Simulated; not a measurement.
# Bands by layer and vacuum level of the (110) face of TiO2 (24-atom slab)

Aim: the bands that angle-resolved photoemission would see on the (110) face of TiO2 (24-atom slab), and the vacuum level.

From the literature, measured:
- Work function, sputtered TiO2(110) surface, earlier experiment: 5.3 eV (sputtered (reduced) TiO2(110) surface; Literature value for a sputtered, reduced (defective, carrier-doped) surface, not the ideal stoichiometric one). Quoted in “Electrostatic potential measurement at the Pt/TiO2 interface using electron holography”, 2021, arxiv:2104.14774.
- Band energy, valence band maximum relative to vacuum, (110) face: -7.2 eV (ultraviolet photoelectron spectroscopy; single-crystal substrate, roughness 0.3 nm; UPS onset on a substrate crystal; surface termination and cleanliness not specified in passage). “Effect of Single-Crystal TiO2/Perovskite Band Alignment on the Kinetics of Electron Extraction”, 2024, pmc:10895670.

Program: an electronic-structure code. Level of theory: DFT, PBE, plane-wave PAW, scalar-relativistic; PAW set soft_1. Results are calculated unless marked as measured.

### Step 1. Set-up

It takes space group P4_2/mnm (No. 136, tetragonal). The conventional cell has a = 4.592 Å, b = 4.592 Å, c = 2.957 Å, α = 90.00°, β = 90.00°, γ = 90.00°. Nearest to Ti lie 6 O at 1.95 to 1.98 Å. Nearest to O lie 3 Ti at 1.95 to 1.98 Å. Farther neighbours and most contacts between anions are not listed.

### Step 2. The crystal that the slab is cut from

The crystal itself, as given and without relaxation, is the reference for what the surface changes.

input.yaml

```yaml
crystal:
  lattice:
    - [4.5922, 0.0, 0.0]
    - [0.0, 4.5922, 0.0]
    - [0.0, 0.0, 2.9574]
  atoms:
    - { symbol: Ti, position: [0.5, 0.5, 0.5] }
    - { symbol: Ti, position: [0.0, 0.0, 0.0] }
    - { symbol: O, position: [0.80496, 0.19504, 0.5] }
    - { symbol: O, position: [0.69504, 0.69504, 0.0] }
    - { symbol: O, position: [0.19504, 0.80496, 0.5] }
    - { symbol: O, position: [0.30496, 0.30496, 0.0] }
kpoints:
  mp_grid: { grid: [6, 6, 8] }
scf:
  occupations: { method: fermi_dirac, width: 0.02 }
  n_extra_bands: 4
hamiltonian:
  xc: pbe
  pseudopotentials: { kind: paw, paw: { folder: soft_1 } }
output:
  forces: true
  stress: true
```

The run is started by

```console
$ dft run input.yaml --threads 4 --pin off --max-ram 14336MiB --backend cpu --events-out ev --progress --plain --runs-dir out
```

Numbers of over 12 decimals in the logs are rounded to 6 here.

Output:

```text
scf.n_extra_bands = 4 over 24 filled bands (N_el = 48.0): the run solves 28 bands
Engine: dft, x86_64-unknown-linux-gnu
Pseudopotentials: kind: paw
Pseudopotential: Ti, paw, valence charge 12, recommended cutoff 420 eV (normal), soft_1/Ti.paw
Pseudopotential: O, paw, valence charge 6, recommended cutoff 420 eV (normal), soft_1/O.paw
Functional definition: PBE
  parameter kappa = 0.804
  parameter beta = 0.066725
  exchange = pbe_x(kappa = kappa, mu = beta*pi^2/3)
  correlation = pbe_c(beta = beta)
Crystal: 6 atoms, lattice volume = 62.367 Å³
Basis set: ecut = 420 eV, 1217 PW (Γ), exchange–correlation on 64×64×40 points (8 copies of the dense FFT grid, shifted against one another)
Bands: 28, of which v1, the nominal top of the filled ones, is band 24 counted from 1 (23 counted from 0)
Symmetry: 16 space group operations
Space group: P42/mnm (ITA 136), of the structure as read, at distance tolerance 4.0e-5 Å
k-points: 50 of 288
Non-local potential: Ti, projectors of the file, l = 0: 3, l = 1: 2, l = 2: 3, l = 3: 1
Non-local potential: O, projectors of the file, l = 0: 2, l = 1: 2, l = 2: 1
PAW form: soft (Blöchl's): semilocal exchange-correlation on the pseudo side does not see the compensation charge
PAW one-centre angular grid: Ti, 590 points (default); XC on 64 Gauss nodes
PAW one-centre angular grid: O, 110 points (default); XC on 64 Gauss nodes
Initial density: superposition of atomic densities (chi_scale 0.1, normalization cell, long waves kept (reshape's long-wave potential 0.00 eV rms))
Initial wavefunctions: pseudopotential atomic-orbital guess
Functional: x = pbe(κ = 0.804, μ = 0.219515), c = pbe(β = 0.066725)
SCF iter   1: F=—  HF=-7277.523557 eV  |F-HF|=—  |Δ(HF+E_count)|=         —  Δρ=6.57e-2  dr2=2.62e0  ethr=3.10e-3  ⟨swp⟩=5.1  Hψ=4949  notcnv=0
preconditioner: auto → Resta (q_TF=auto, 2.612 Å⁻¹)  ε∞=9.0  [insulator: Δε(μ)=2.159 eV  Ē_g=9.409 eV  σ=0.020 eV  W_gap=1.00  n_scr=18 (ndim 8)  ℏωp=26.6 eV  f_vac=0.000  D(μ)=0.00/eV (n_scr^D=0)  ε∞_Penn≈9.0]
SCF iter   2: F=—  HF=-7277.331086 eV  |F-HF|=—  |Δ(HF+E_count)|=   1.92e-1  Δρ=3.83e-2  dr2=7.34e-1  ethr=3.10e-3  ⟨swp⟩=2.0  Hψ=2659  notcnv=0
SCF iter   3: F=—  HF=-7277.296050 eV  |F-HF|=—  |Δ(HF+E_count)|=   3.50e-2  Δρ=2.29e-2  dr2=3.40e-1  ethr=1.53e-3  ⟨swp⟩=2.1  Hψ=2274  notcnv=0
SCF iter   4: F=—  HF=-7277.284505 eV  |F-HF|=—  |Δ(HF+E_count)|=   1.15e-2  Δρ=4.96e-3  dr2=1.45e-2  ethr=7.08e-4  ⟨swp⟩=2.1  Hψ=2420  notcnv=0
SCF iter   5: F=—  HF=-7277.292177 eV  |F-HF|=—  |Δ(HF+E_count)|=   7.67e-3  Δρ=1.75e-3  dr2=2.16e-3  ethr=3.01e-5  ⟨swp⟩=2.1  Hψ=2294  notcnv=0
SCF iter   6: F=—  HF=-7277.293493 eV  |F-HF|=—  |Δ(HF+E_count)|=   1.32e-3  Δρ=3.29e-4  dr2=5.12e-5  ethr=4.51e-6  ⟨swp⟩=2.0  Hψ=2232  notcnv=0
SCF iter   7: F=—  HF=-7277.293590 eV  |F-HF|=—  |Δ(HF+E_count)|=   9.68e-5  Δρ=6.73e-5  dr2=2.76e-6  ethr=1.07e-7  ⟨swp⟩=2.0  Hψ=2204  notcnv=0
SCF iter   8: F=—  HF=-7277.293592 eV  |F-HF|=—  |Δ(HF+E_count)|=   2.44e-6  Δρ=1.69e-5  dr2=1.54e-7  ethr=5.74e-9  ⟨swp⟩=2.3  Hψ=2262  notcnv=0
SCF iter   9: F=-7277.293592 eV  HF=-7277.293592 eV  |F-HF|=2.09e-10  |Δ(HF+E_count)|=   4.86e-8  Δρ=2.71e-6  dr2=3.55e-9  ethr=2.08e-10  ⟨swp⟩=4.0  Hψ=4594  notcnv=0
SCF 1 converged in 9 iterations: F = -7277.293592 eV  dr2 = 3.55e-9
  greatest PAW one-centre occupation: 0.999 electrons in one spin orbital (limit 2), on the Ti atom at site 1 (counted from 0), in its partial waves of l = 0
SCF converged after 9 iterations
Free energy (F): -7277.293592 eV
Harris-Foulkes:  -7277.293592 eV  (|F-HF|=2.09e-10)
Internal energy: -7277.293592 eV  (E = F + TS)
E sigma→0 (E₀):  -7277.293592 eV
Fermi energy:    10.011565 eV
--- Per-component energies (eV) ---
  E_band       = -393.945580
  E_kinetic    = 1232.857667
  E_local      = -3192.443874  (includes V_loc(G=0)·N_el)
  E_nonlocal   = 323.059307
  E_hartree    = 1207.206564
  E_xc         = -520.811914
  E_vxc        = -659.172544  (∫ρ·V_xc dr)
  E_paw        = -2730.069446  (= ΣΔE_a)
  E_vpaw       = -512.660869  (= ΣTr[D̂ρ^β])
  E_aug_tail   = 0.002928  (compensation charges beyond the density's cutoff)
  E_ewald      = -3597.094824
  E_smearing   = -0.000000  (= −TS)
  E_closure    = 0.000000  (closes the sum)
  Σ components = -7277.293592   (vs F -7277.293592, Δ=0.00e0)
--- Forces (eV/Å), atoms counted from 1 ---
  atom   1  Ti     0.00000000     0.00000000     0.00000000
  atom   2  Ti     0.00000000    -0.00000000     0.00000000
  atom   3  O     -0.07108560     0.07108560     0.00000000
  atom   4  O      0.07108560     0.07108560     0.00000000
  atom   5  O      0.07108560    -0.07108560     0.00000000
  atom   6  O     -0.07108560    -0.07108560     0.00000000
  max |Σ_I F_I| component: 5.55e-17 eV/Å
--- Stress (GPa, compression-positive) ---
        5.670073       0.000000       0.000000
        0.000000       5.670073       0.000000
        0.000000       0.000000       4.842023
  P = ⅓ Tr σ = 5.3941 GPa (53.941 kbar)
```

Elapsed: 5.6 s, on 4 threads of Intel Xeon at 2.50GHz (Skylake/Cascade Lake), shared host; peak memory 0.41 GiB.

This step gave:

- free energy: -7277.2936 eV
- Fermi energy: 10.01 eV
- gap by band count: 1.902 eV
- symmetry operations: 16
- pressure: 5.394 GPa

At this lattice the functional leaves a pressure of 5.4 GPa, which widens the bands against the functional's own equilibrium.

The run ends at a pressure of 5.39 GPa, with forces up to 0.10 eV/Å.

[end of part 1 of 5]

[Logs are printed without paths, hosts, clocks, repeated set-up lines and the standing remarks that a program may print on its own settings, such as how far it seeks lower states.]

[Hosts, paths, dates, database ids (printed as entryN), source tags and the programs' standing remarks are cut or masked in the printed files.]

[Maps of the electrostatic potential energy from the program leave out the sawtooth potential of an applied field or a dipole correction, so their vacuum need not be flat; work functions include it.]
